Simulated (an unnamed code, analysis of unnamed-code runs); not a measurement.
# FePO4 (P3_121): a line between two Fe sites for an added electron, part 2 of 2

Aim: the energy barrier that a trapped electron meets when it moves from one Fe atom to another one nearby in FePO4 (P3_121). The model is a cell of 72 host atoms.

unnamed code; plane-wave PAW DFT, PBEsol+U; relaxation of all atoms of a supercell at fixed charge in a uniform background; PAW set soft_1.

So far. Step 2 (The cell without the carrier): The largest displacement from an ideal site is 0.017 Å. Step 3 (The electron on the first site): The largest changes of the moments are -0.45 μB on Fe56, -0.08 μB on O32 and -0.08 μB on O72. The largest part sits on the chosen site.

In doubt: warnings of the run leave room for a lower electronic state (step 4), so energies may not be the lowest and differences between runs may mislead.

**4. The electron on the second site**

The same start is made on the second site, to get the end of the hop.

B.relax/input.yaml reads:

```yaml
crystal:
  lattice:
    - [10.16739344, -6.0e-08, 0.0]
    - [-5.08369667, 8.80522104, 0.0]
    - [0.0, 0.0, 11.34037767]
  atoms:
    - { symbol: Fe, position: [0.271592, 0.270862, 0.000362], spin: 5.0 }
    - { symbol: Fe, position: [4.5e-05, 0.228644, 0.667153], spin: 5.0 }
[... 16 atom lines left out ...]
    - { symbol: Fe, position: [0.270919, 0.770244, -4.0e-05], spin: 4.0 }
[... 4 atom lines left out ...]
    - { symbol: P, position: [0.229092, 0.499588, 0.833442] }
[... 5 atom lines left out ...]
    - { symbol: O, position: [0.201508, 0.622166, 0.866472] }
[... 1 atom line left out ...]
    - { symbol: O, position: [0.341567, 0.549284, 0.729233] }
[... 23 atom lines left out ...]
    - { symbol: Fe, position: [0.499849, 0.729092, 0.666738], spin: 5.0 }
[... 6 atom lines left out ...]
    - { symbol: O, position: [0.57389, 0.867615, 0.792663] }
[... 8 atom lines left out ...]
    - { symbol: O, position: [0.658503, 0.708458, 0.603921] }
total_charge: -1
basis:
  ecutwfc: 420
  xc_grid: 2
hamiltonian:
  xc: pbesol
  hubbard:
    sites: [{ species: Fe, l: d, u_eff: 5.0 }]
    projectors: ortho-atomic
  pseudopotentials: { kind: paw, paw: { folder: soft_1 }, xc_functional: pbe }
kpoints:
  mp_grid: { grid: [1, 1, 1] }
magnetization:
  spin_polarized: true
  initial_magnetization: 59
  spin_locking: { lock_magnetization: hard }
scf:
  occupations: { method: fermi_dirac, width: 0.01 }
  max_iter: 120
  lower_state_search: "off"
output:
  forces: true
relax:
  f_tol: 0.015
  max_steps: 70
  escape_saddle: false
checkpoint:
  write: "../B.relax.run"
  compress: false
  write_wavefunctions: true
  write_every: 100000
```

On the command line:

```
$ dft run input.yaml --threads 32 --pin off --max-ram 84787MiB --backend cuda --events-out ev --progress --plain --runs-dir out --max-vram 78GiB
```

Run time: 14 s. Hardware: 1 × NVIDIA GB200 with 32 threads of Arm Neoverse V2, shared host; peak memory 1.5 GiB.

Distances from Fe19 without and with the electron:

| atom | without (Å) | with (Å) |
| --- | --- | --- |
| O33 | 1.87 | 1.99 |
| O35 | 1.87 | 1.98 |
| O25 | 1.88 | 1.99 |
| O30 | 1.88 | 1.99 |

The largest changes of the moments are -0.45 μB on Fe19, -0.08 μB on O33 and -0.08 μB on O35. The largest part sits on the chosen site.

**5. Points on the line between the two structures**

All atoms move on the straight line between the two relaxed structures, 3.51 amu^1/2 Å long in mass-weighted terms. Each point starts from the state of the point before, once from either end, so that both localised states can be followed; the midpoint is also started with the carrier shared.

A.x0500/input.yaml reads:

```yaml
crystal:
  lattice:
    - [10.16739344, -6.0e-08, 0.0]
    - [-5.08369667, 8.80522104, 0.0]
    - [0.0, 0.0, 11.34037767]
  atoms:
    - { symbol: Fe, position: [0.268578, 0.271412, -0.001054], spin: 5.0 }
    - { symbol: Fe, position: [-0.001875, 0.227058, 0.668695], spin: 5.0 }
[... 16 atom lines left out ...]
    - { symbol: Fe, position: [0.274288, 0.772016, -0.002629], spin: 5.0 }
[... 4 atom lines left out ...]
    - { symbol: P, position: [0.225347, 0.496989, 0.831054] }
[... 5 atom lines left out ...]
    - { symbol: O, position: [0.203931, 0.630024, 0.868283] }
[... 1 atom line left out ...]
    - { symbol: O, position: [0.333326, 0.536305, 0.725615] }
[... 23 atom lines left out ...]
    - { symbol: Fe, position: [0.498611, 0.724337, 0.667829], spin: 4.0 }
[... 6 atom lines left out ...]
    - { symbol: O, position: [0.57345, 0.865727, 0.79791] }
[... 8 atom lines left out ...]
    - { symbol: O, position: [0.665983, 0.705496, 0.608051] }
total_charge: -1
basis:
  ecutwfc: 420
  xc_grid: 2
hamiltonian:
  xc: pbesol
  hubbard:
    sites: [{ species: Fe, l: d, u_eff: 5.0 }]
    projectors: ortho-atomic
  pseudopotentials: { kind: paw, paw: { folder: soft_1 }, xc_functional: pbe }
kpoints:
  mp_grid: { grid: [1, 1, 1] }
magnetization:
  spin_polarized: true
  initial_magnetization: 59
  spin_locking: { lock_magnetization: hard }
scf:
  occupations: { method: fermi_dirac, width: 0.01 }
  max_iter: 120
  lower_state_search: "off"
output:
  forces: true
  eigenvalues: true
  eigenstates: { localisation: true }
  write_density: true
  write_potential: true
  volumetric_format: npy
checkpoint:
  read: "../A.x0375.run"
  write: "../A.x0500.run"
  compress: false
  write_wavefunctions: true
  write_every: 100000
```

The job ended after 19 s (1 × NVIDIA GB200 with 32 threads; peak memory 1.4 GiB; 59 s of CPU time).

From eigenstates.tsv, first k-point; energies on the run's zero. The participation number counts the atoms that a state is spread over, of 72; bands count from 0.

| spin | band | energy (eV) | occupation | participation | largest share on | share |
| --- | --- | --- | --- | --- | --- | --- |
| down | 235 | 2.595 | 1.00 | 19.5 | O32 | 0.11 |
| down | 236 | 2.707 | 1.00 | 33.6 | O18 | 0.05 |
| down | 237 | 2.731 | 1.00 | 34.7 | O27 | 0.06 |
| down | 238 | 2.764 | 1.00 | 26.8 | O63 | 0.08 |
| down | 239 | 2.825 | 1.00 | 17.5 | O32 | 0.15 |
| down | 240 | 4.675 | 1.00 | 3.4 | Fe56 | 0.40 |
| down | 241 | 4.794 | 0.00 | 3.7 | Fe19 | 0.38 |
| down | 242 | 5.556 | 0.00 | 4.5 | Fe38 | 0.37 |
| down | 243 | 5.570 | 0.00 | 6.8 | Fe39 | 0.23 |
| down | 244 | 5.574 | 0.00 | 7.8 | Fe37 | 0.23 |
| down | 245 | 5.587 | 0.00 | 7.9 | Fe2 | 0.24 |
| up | 294 | 3.015 | 1.00 | 39.0 | O45 | 0.05 |
| up | 295 | 3.053 | 1.00 | 36.3 | O67 | 0.05 |
| up | 296 | 3.075 | 1.00 | 30.0 | O28 | 0.08 |
| up | 297 | 3.092 | 1.00 | 27.8 | O32 | 0.10 |
| up | 298 | 3.195 | 1.00 | 22.5 | O30 | 0.11 |
| up | 299 | 3.246 | 1.00 | 15.9 | O32 | 0.12 |
| up | 300 | 7.922 | 0.00 | 68.8 | Fe38 | 0.02 |
| up | 301 | 9.698 | 0.00 | 59.5 | Fe39 | 0.03 |
| up | 302 | 9.702 | 0.00 | 59.2 | Fe38 | 0.03 |
| up | 303 | 10.179 | 0.00 | 45.1 | Fe19 | 0.04 |
| up | 304 | 10.195 | 0.00 | 47.6 | Fe3 | 0.05 |

Under PBEsol+U (5 eV) at the zone centre alone, the highest filled state is spin down, spread over 3 of 72 atoms, and the lowest empty one, 0.12 eV above it, is spin down, spread over 4 of 72 atoms.

Free energies from the first end:

| started from | fraction | energy (eV) | moment change on Fe56 (μB) | on Fe19 (μB) |
| --- | --- | --- | --- | --- |
| first site | 0 | 0.000 | -0.45 | -0.01 |
| first site | 0.125 | 0.021 | -0.47 | 0.01 |
| first site | 0.25 | 0.084 | -0.48 | 0.02 |
| first site | 0.375 | 0.186 | -0.49 | 0.04 |
| first site | 0.5 | 0.222 | -0.23 | -0.20 |
| first site | 0.625 | 0.180 | 0.01 | -0.47 |
| second site | 0.875 | -0.010 | 0.00 | -0.47 |
| second site | 0.75 | 0.052 | 0.02 | -0.48 |
| second site | 0.625 | 0.154 | 0.03 | -0.49 |
| second site | 0.5 | 0.222 | -0.23 | -0.20 |
| second site | 0.375 | 0.149 | -0.49 | 0.03 |
| shared | 0.5 | 0.222 | -0.23 | -0.20 |
| second site | 1 | 0.000 | -0.02 | -0.45 |

**6. Results**

| Quantity | Value |
| --- | --- |
| distance of the two sites without the carrier | 4.57 Å |

In words: A point on the line lies below the end that it belongs to, so more than one localised state is in play, the ends need not be the lowest, and the line gives no barrier. No run compares the localised electron with one spread in the band, so its binding is unknown. The magnetic order was assumed and need not be the ground state. The total moment is locked, so a carrier of the other spin direction was not tried. The program's search for lower electronic states was switched off in all runs, so that each state is followed; none is shown to be the lowest at its structure. No image-charge correction is applied; it nearly cancels along the line while the charge stays localised. What this leaves open: sampling at the zone centre alone can move energies of charged and open-shell states by tenths of an eV or more in cells of this size; gap and trapping depend on the U chosen (Fe d 5.0 eV).

[Logs are printed without paths, hosts, clocks, repeated set-up lines and the standing remarks that a program may print on its own settings, such as how far it seeks lower states.]

[Hosts, paths, dates, database ids (printed as entryN), source tags and the programs' standing remarks are cut or masked in the printed files.]
